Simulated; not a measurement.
**Phonon-limited resistivity of CoPtO2 (R-3m)**

The plan: relax CoPtO2 (R-3m), check its phonons, and, if the lattice is stable, compute its Eliashberg function and ρ(T).

Calculated with an electronic-structure code; DFT PBE, scalar-relativistic, plane waves, PAW; PAW set soft_1.

**What experiment says.**

“Nearly-free electrons in a 5d delafossite oxide metal” (2015, arxiv:1510.02439) reports for PtCoO2, by four-probe a.c. transport (single crystal microstructured by focused ion beam): in-plane resistivity at 300 K (in-plane resistivity at room temperature) 2.1 μΩ cm.

**1. The starting structure**

The structure is trigonal, space group R-3m (No. 166). Conventional cell: a = 2.825 Å, b = 2.825 Å, c = 17.818 Å, α = 90.00°, β = 90.00°, γ = 120.00°. Nearest to Co lie 6 O at 1.90 Å. Nearest to Pt lie 2 O at 2.00 Å. Nearest to O lie 3 Co at 1.90 Å and 1 Pt at 2.00 Å. Farther neighbours and most contacts between anions are not listed.

**2. Relaxing cell and atoms**

The structure is brought to rest under this functional.

input.yaml reads:

```yaml
crystal:
  lattice:
    - [1.4122699173, 0.8153744169, 5.9393891094]
    - [-1.4122699173, 0.8153744169, 5.9393891094]
    - [0.0, -1.6307488338, 5.9393891094]
  atoms:
    - { symbol: Co, position: [0.5, 0.5, 0.5] }
    - { symbol: Pt, position: [0.0, 0.0, 0.0] }
    - { symbol: O, position: [0.88775597, 0.88775597, 0.88775597] }
    - { symbol: O, position: [0.11224403, 0.11224403, 0.11224403] }
kpoints:
  mp_grid: { grid: [12, 12, 12] }
hamiltonian:
  xc: pbe
  pseudopotentials: { kind: paw, paw: { folder: soft_1 } }
scf:
  occupations: { method: gaussian, width: 0.1 }
output:
  forces: true
  stress: true
  eigenvalues: true
relax:
  adjacent_minimum: "off"
  f_tol: 0.005
  max_steps: 80
  cell: { stress_tol: 0.05 }
```

Run with:

```sh
$ dft run input.yaml --threads 16 --pin off --max-ram 92160MiB --backend cuda --events-out ev --progress --plain --runs-dir out --max-vram 78GiB
```

Numbers of over 12 decimals in the logs are rounded to 6 here.

The program printed:

```text
basis.fft_grid_basis auto: the FFT boxes are laid along the combinations [[1, 0, -1], [0, 1, -1], [0, 0, 1]] of the cell's own vectors, 2.825, 2.825 and 6.159 Å long. The dense box has 20×20×45 points. Along the cell's own vectors, as sized, it would have 45×45×45, 5.06 times as many. Of the 12 symmetry operations that the crystal satisfies within crystal.symmetry.tolerance (time reversal apart; of a slab, those that [...]
Engine: dft, aarch64-unknown-linux-gnu
Pseudopotentials: kind: paw
Pseudopotential: Co, paw, valence charge 17, recommended cutoff 420 eV (normal), soft_1/Co.paw
Pseudopotential: Pt, paw, valence charge 18, recommended cutoff 420 eV (normal), soft_1/Pt.paw
Pseudopotential: O, paw, valence charge 6, recommended cutoff 420 eV (normal), soft_1/O.paw
Functional definition: PBE
  parameter kappa = 0.804
  parameter beta = 0.066725
  exchange = pbe_x(kappa = kappa, mu = beta*pi^2/3)
  correlation = pbe_c(beta = beta)
[...]
Crystal: 4 atoms, lattice volume = 41.036 Å³
Basis set: ecut = 420 eV, 805 PW (Γ), FFT grids on a1−a3, a2−a3, a3, exchange–correlation on 40×40×90 points (8 copies of the dense FFT grid, shifted against one another)
Bands: 29, of which v1, the nominal top of the filled ones, is band 24 counted from 1 (23 counted from 0)
Symmetry: 12 space group operations
Space group: R-3m (ITA 166), of the structure as read, at distance tolerance 3.4e-5 Å
k-points: 189 of 1728
Non-local potential: Co, projectors of the file, l = 0: 3, l = 1: 2, l = 2: 3, l = 3: 1
Non-local potential: Pt, projectors of the file, l = 0: 3, l = 1: 2, l = 2: 2, l = 3: 1
Non-local potential: O, projectors of the file, l = 0: 2, l = 1: 2, l = 2: 1
PAW form: soft (Blöchl's): semilocal exchange-correlation on the pseudo side does not see the compensation charge
PAW one-centre angular grid: Co, 590 points (default); XC on 64 Gauss nodes
PAW one-centre angular grid: Pt, 590 points (default); XC on 64 Gauss nodes
PAW one-centre angular grid: O, 110 points (default); XC on 64 Gauss nodes
Initial density: superposition of atomic densities (chi_scale 0.1, normalization cell, long waves kept (reshape's long-wave potential 0.27 eV rms))
Initial wavefunctions: pseudopotential atomic-orbital guess
[...]
Functional: x = pbe(κ = 0.804, μ = 0.219515), c = pbe(β = 0.066725)
SCF iter   1: F=—  HF=-18789.523585 eV  |F-HF|=—  |Δ(HF+E_count)|=         —  Δρ=4.32e-1  dr2=9.48e1  ethr=3.10e-3  ⟨swp⟩=4.5  Hψ=19319  notcnv=0
preconditioner: auto → Kerker (q_TF=auto, 2.791 Å⁻¹)  [metal: Δε(μ)=0.009 eV  Ē_g=11.063 eV  σ=0.100 eV  W_gap=0.05  n_scr=16 (ndim 8)  ℏωp=32.3 eV  f_vac=0.000  D(μ)=2.88/eV (n_scr^D=36)]
SCF iter   2: F=—  HF=-18784.700227 eV  |F-HF|=—  |Δ(HF+E_count)|=    4.82e0  Δρ=8.26e-2  dr2=1.27e0  ethr=3.10e-3  ⟨swp⟩=3.0  Hψ=13320  notcnv=0
[...]
SCF iter  12: F=-18784.103781 eV  HF=-18784.103781 eV  |F-HF|=6.21e-9  |Δ(HF+E_count)|=   1.17e-7  Δρ=8.52e-6  dr2=4.63e-8  ethr=2.13e-10  ⟨swp⟩=3.3  Hψ=20299  notcnv=0
SCF 1 converged in 12 iterations: F = -18784.103781 eV  dr2 = 4.63e-8
  greatest PAW one-centre occupation: 1.000 electrons in one spin orbital (limit 2), on the Co atom at site 0 (counted from 0), in its partial waves of l = 1
relax step   1: F+E_penalty+E_count = -18784.10378054 eV  Δ(F+E_penalty+E_count) = +0.000e0 eV  max|allowed force component| = 4.484e-2 eV/Å  Δτ_max = 0.0000 Å  P = +6.359 GPa  Ω = 41.036 Å³  (12 SCF iters, dr2 threshold 1.00e-7 eV, accepted)
[...]
Crystal: 4 atoms, lattice volume = 41.805 Å³
Basis set: ecut = 420 eV, 829 PW (Γ), FFT grids on a1−a3, a2−a3, a3, exchange–correlation on 40×40×90 points (8 copies of the dense FFT grid, shifted against one another)
[...]
iter 1 solved again at ethr=5.79e-5 eV; its pass at ethr=3.10e-3 eV (dr2=2.72e-2 eV) is discarded
[...]
SCF 2 converged in 7 iterations: F = -18784.119489 eV  dr2 = 2.62e-7
[...]
SCF 3 converged in 6 iterations: F = -18784.120843 eV  dr2 = 6.20e-8
[...]
SCF 4 converged in 6 iterations: F = -18784.120962 eV  dr2 = 1.27e-8
[...]
SCF 5 converged in 6 iterations: F = -18784.120967 eV  dr2 = 8.57e-10
[...]
SCF 6 converged in 7 iterations: F = -18784.124327 eV  dr2 = 1.76e-11
[...]
SCF 7 converged in 6 iterations: F = -18784.124269 eV  dr2 = 1.50e-9
[...]
SCF iter   4: F=—  HF=-18784.124345 eV  |F-HF|=—  |Δ(HF+E_count)|=  2.84e-10  Δρ=4.45e-7  dr2=3.32e-10  ethr=2.24e-12  ⟨swp⟩=1.8  Hψ=7510  notcnv=0
SCF iter   5: F=—  HF=-18784.124345 eV  |F-HF|=—  |Δ(HF+E_count)|=  2.18e-11  Δρ=1.62e-7  dr2=4.67e-11  ethr=1.00e-12  ⟨swp⟩=1.0  Hψ=5481  notcnv=0
SCF iter   6: F=-18784.124345 eV  HF=-18784.124345 eV  |F-HF|=7.28e-12  |Δ(HF+E_count)|=  7.28e-12  Δρ=5.85e-8  dr2=1.95e-12  ethr=1.00e-12  ⟨swp⟩=4.0  Hψ=16971  notcnv=0
SCF 8 converged in 6 iterations: F = -18784.124345 eV  dr2 = 1.95e-12
relax step   8: F+E_penalty+E_count = -18784.12434468 eV  Δ(F+E_penalty+E_count) = -7.537e-5 eV  max|allowed force component| = 6.932e-5 eV/Å  Δτ_max = 0.0000 Å  P = +0.005 GPa  Ω = 42.115 Å³  stress off target by 7.06e-3 GPa  SCF on the basis re-selected at this cell (its energy is not comparable with the rows above)  (6 SCF iters)
basis re-selected at this cell: Δ(F+E_penalty+E_count) = -7.537e-5 eV, ΔP = +0.001 GPa vs the last step (what re-selecting the basis moved, of the pressure what is left beyond the Pulay correction that the steps carried, after the strain that the cell walked since its last selection, with what the two solves' SCF thresholds leave and, on support functions, any second-order correction that the steps lacked; it is no m [...]
SCF converged after 6 iterations
Free energy (F): -18784.124345 eV
Harris-Foulkes:  -18784.124345 eV  (|F-HF|=7.28e-12)
Internal energy: -18784.117156 eV  (E = F + TS)
E sigma→0 (E₀):  -18784.120750 eV
Entropy (-TS):   -0.007189 eV (-1.797 meV/atom)
Fermi energy:    16.024893 eV
--- Per-component energies (eV) ---
  E_band       = -497.646545
  E_kinetic    = 1222.590445
  E_local      = -5538.488548  (includes V_loc(G=0)·N_el)
  E_nonlocal   = 744.672921
  E_hartree    = 2299.882917
  E_xc         = -465.422821
  E_vxc        = -569.845038  (∫ρ·V_xc dr)
  E_paw        = -11379.737009  (= ΣΔE_a)
  E_vpaw       = -956.344803  (= ΣTr[D̂ρ^β])
  E_aug_tail   = 0.002654  (compensation charges beyond the density's cutoff)
  E_ewald      = -5667.617715
  E_smearing   = -0.007189  (= −TS)
  E_closure    = 0.000000  (closes the sum)
  Σ components = -18784.124345   (vs F -18784.124345, Δ=0.00e0)
--- Forces (eV/Å), atoms counted from 1 ---
  atom   1  Co     0.00000000     0.00000000    -0.00000000
  atom   2  Pt    -0.00000000     0.00000000     0.00000000
  atom   3  O     -0.00000000    -0.00000000    -0.00006932
  atom   4  O      0.00000000     0.00000000     0.00006932
  max |Σ_I F_I| component: 1.36e-20 eV/Å
--- Stress (GPa, compression-positive) ---
        0.007059       0.000000      -0.000000
        0.000000       0.007059       0.000000
       -0.000000       0.000000       0.002029
  P = ⅓ Tr σ = 0.0054 GPa (0.054 kbar)
--- Band table (eV; the first three rows and the last of 189) ---
  k-point 0: bands = [... 20 lower, 14.0919, 14.3942, 14.3942, 14.5170, 17.7915, 17.7915, 18.6013, 21.4496, ... 1 higher]
  k-point 1: bands = [... 20 lower, 14.1189, 14.3822, 14.5363, 14.5565, 17.6335, 17.7290, 18.7180, 21.8561, ... 1 higher]
  k-point 2: bands = [... 20 lower, 14.1144, 14.4119, 14.7021, 14.8508, 17.2929, 17.5716, 18.9659, 22.8502, ... 1 higher]
  k-point 188: bands = [... 20 lower, 14.1863, 15.1315, 15.2074, 15.2074, 17.3855, 17.3855, 19.8417, 20.3897, ... 1 higher]
--- Relaxed structure (6 steps of the walk, 6 accepted, 2 SCFs on fresh bases) ---
  F+E_penalty+E_count = -18784.12434468 eV   max|allowed force component| = 6.932e-5 eV/Å   (the final SCF, on the basis selected at the relaxed cell)
  cell:  # Å, volume = 42.1150 Å³
    - [1.426514, 0.823598, 5.974396]
    - [-1.426514, 0.823598, 5.974396]
    - [0, -1.647196, 5.974396]
  atoms:
    - { symbol: Co, position: [0.500000, 0.500000, 0.500000] }
    - { symbol: Pt, position: [0, 0, 0] }
    - { symbol: O, position: [0.887652, 0.887652, 0.887652] }
    - { symbol: O, position: [0.112348, 0.112348, 0.112348] }
```

Elapsed: 7.6 s, on 1 × NVIDIA GB200 with 16 threads of Arm Neoverse V2, shared host; peak memory 1.1 GiB.

This run has no spin polarisation although its electron count is odd.

The steps of the relaxation:

| step | energy less that of the first step (eV) | largest force component (eV/Å) | pressure (GPa) | volume (Å³) |
| --- | --- | --- | --- | --- |
| 1 | 0.0000 | 0.0448 | 6.36 | 41.04 |
| 2 | -0.0157 | 0.1401 | 1.79 | 41.80 |
| 3 | -0.0171 | 0.0699 | 0.24 | 42.06 |
| 4 | -0.0172 | 0.0057 | 0.00 | 42.09 |
| 5 | -0.0172 | 0.0001 | 0.00 | 42.09 |
| 6 | -0.0205 | 0.0002 | 0.13 | 42.09 |
| 7 | -0.0205 | 0.0001 | 0.00 | 42.11 |
| 8* | -0.0206 | 0.0001 | 0.01 | 42.11 |

Relaxation steps marked * repeat the geometry before them on a plane-wave basis chosen anew for their cell, so energy and pressure can jump there. The log counts 2 steps on a newly chosen plane-wave basis, not all of them marked here; energy and pressure can jump at such steps.

The run keeps the 12 symmetry operations that it works with, so distortions that break them were not tested.

| conventional cell, symmetrised | before | after | change |
| --- | --- | --- | --- |
| a (Å) | 2.825 | 2.853 | +1.0 % |
| b (Å) | 2.825 | 2.853 | +1.0 % |
| c (Å) | 17.818 | 17.923 | +0.6 % |
| volume (Å³/atom) | 10.26 | 10.53 | +2.6 % |

The relaxed structure:

```xyz
4
Lattice="1.4265 0.8236 5.9744 -1.4265 0.8236 5.9744 0.0000 -1.6472 5.9744" Properties=species:S:1:pos:R:3 pbc="T T T"
Co    0.0000    0.0000    8.9616
Pt    0.0000    0.0000    0.0000
O     0.0000    0.0000   15.9096
O     0.0000    0.0000    2.0136
```

This step gave:

```yaml
pressure: 0.005383 GPa
volume_per_atom: 10.53 Å³/atom
metallic_on_mesh: yes
gap_on_the_k_mesh: 0 eV
```

The largest force is now 6.9e-5 eV/Å and the largest stress component 0.0071 GPa.

**3. Relaxing tightly for phonons**

No force is left; the cell is relaxed once more with another smearing and tight thresholds.

input.yaml, the sections that differ from step 2:

```yaml
crystal:
  lattice:
    - [1.4265136375, 0.8235980326, 5.9743960499]
    - [-1.4265136375, 0.8235980326, 5.9743960499]
    - [0.0, -1.6471960652, 5.9743960499]
  atoms:
    - { symbol: Co, position: [0.5, 0.5, 0.5] }
    - { symbol: Pt, position: [0.0, 0.0, 0.0] }
    - { symbol: O, position: [0.8876522111, 0.8876522111, 0.8876522111] }
    - { symbol: O, position: [0.1123477889, 0.1123477889, 0.1123477889] }
scf:
  occupations: { method: methfessel_paxton, width: 0.2 }
relax:
  adjacent_minimum: "off"
  f_tol: 0.001
  max_steps: 60
  cell: { stress_tol: 0.01 }
# kpoints, hamiltonian, output: as in step 2
```

The program printed:

```text
[the first part of the log is left out]
  E_vpaw       = -956.333326  (= ΣTr[D̂ρ^β])
  E_aug_tail   = 0.002655  (compensation charges beyond the density's cutoff)
  E_ewald      = -5667.621234
  E_smearing   = -0.001752  (= −TS)
  E_closure    = -0.000000  (closes the sum)
  Σ components = -18784.121422   (vs F -18784.121422, Δ=0.00e0)
--- Forces (eV/Å), atoms counted from 1 ---
  atom   1  Co     0.00000000     0.00000000    -0.00000000
  atom   2  Pt     0.00000000     0.00000000    -0.00000000
[...]
P = ⅓ Tr σ = 0.0030 GPa (0.030 kbar)
--- Band table (eV; the first three rows and the last of 189) ---
[...]
--- Relaxed structure (3 steps of the walk, 3 accepted, 1 SCFs on fresh bases) ---
[...]
cell:  # Å, volume = 42.1162 Å³
    - [1.426700, 0.823705, 5.973014]
    - [-1.426700, 0.823705, 5.973014]
    - [0, -1.647411, 5.973014]
  atoms:
    - { symbol: Co, position: [0.500000, 0.500000, 0.500000] }
    - { symbol: Pt, position: [0, 0, 0] }
    - { symbol: O, position: [0.887648, 0.887648, 0.887648] }
    - { symbol: O, position: [0.112352, 0.112352, 0.112352] }
```

It took 4.1 s on 1 × NVIDIA GB200 with 16 threads; peak memory 1.1 GiB.

Little changed from the start: no atom moved by 0.005 Å and no cell edge by 0.1 %.

This step gave:

```yaml
pressure: 0.003025 GPa
```

The largest force is now 1.2e-4 eV/Å and the largest stress component 0.0073 GPa, small enough for phonons.

(Part 1 of 4 ends here.)

[Logs are printed without paths, hosts, clocks, repeated set-up lines and the standing remarks that a program may print on its own settings, such as how far it seeks lower states.]

[Hosts, paths, dates, database ids (printed as entryN), source tags and the programs' standing remarks are cut or masked in the printed files.]
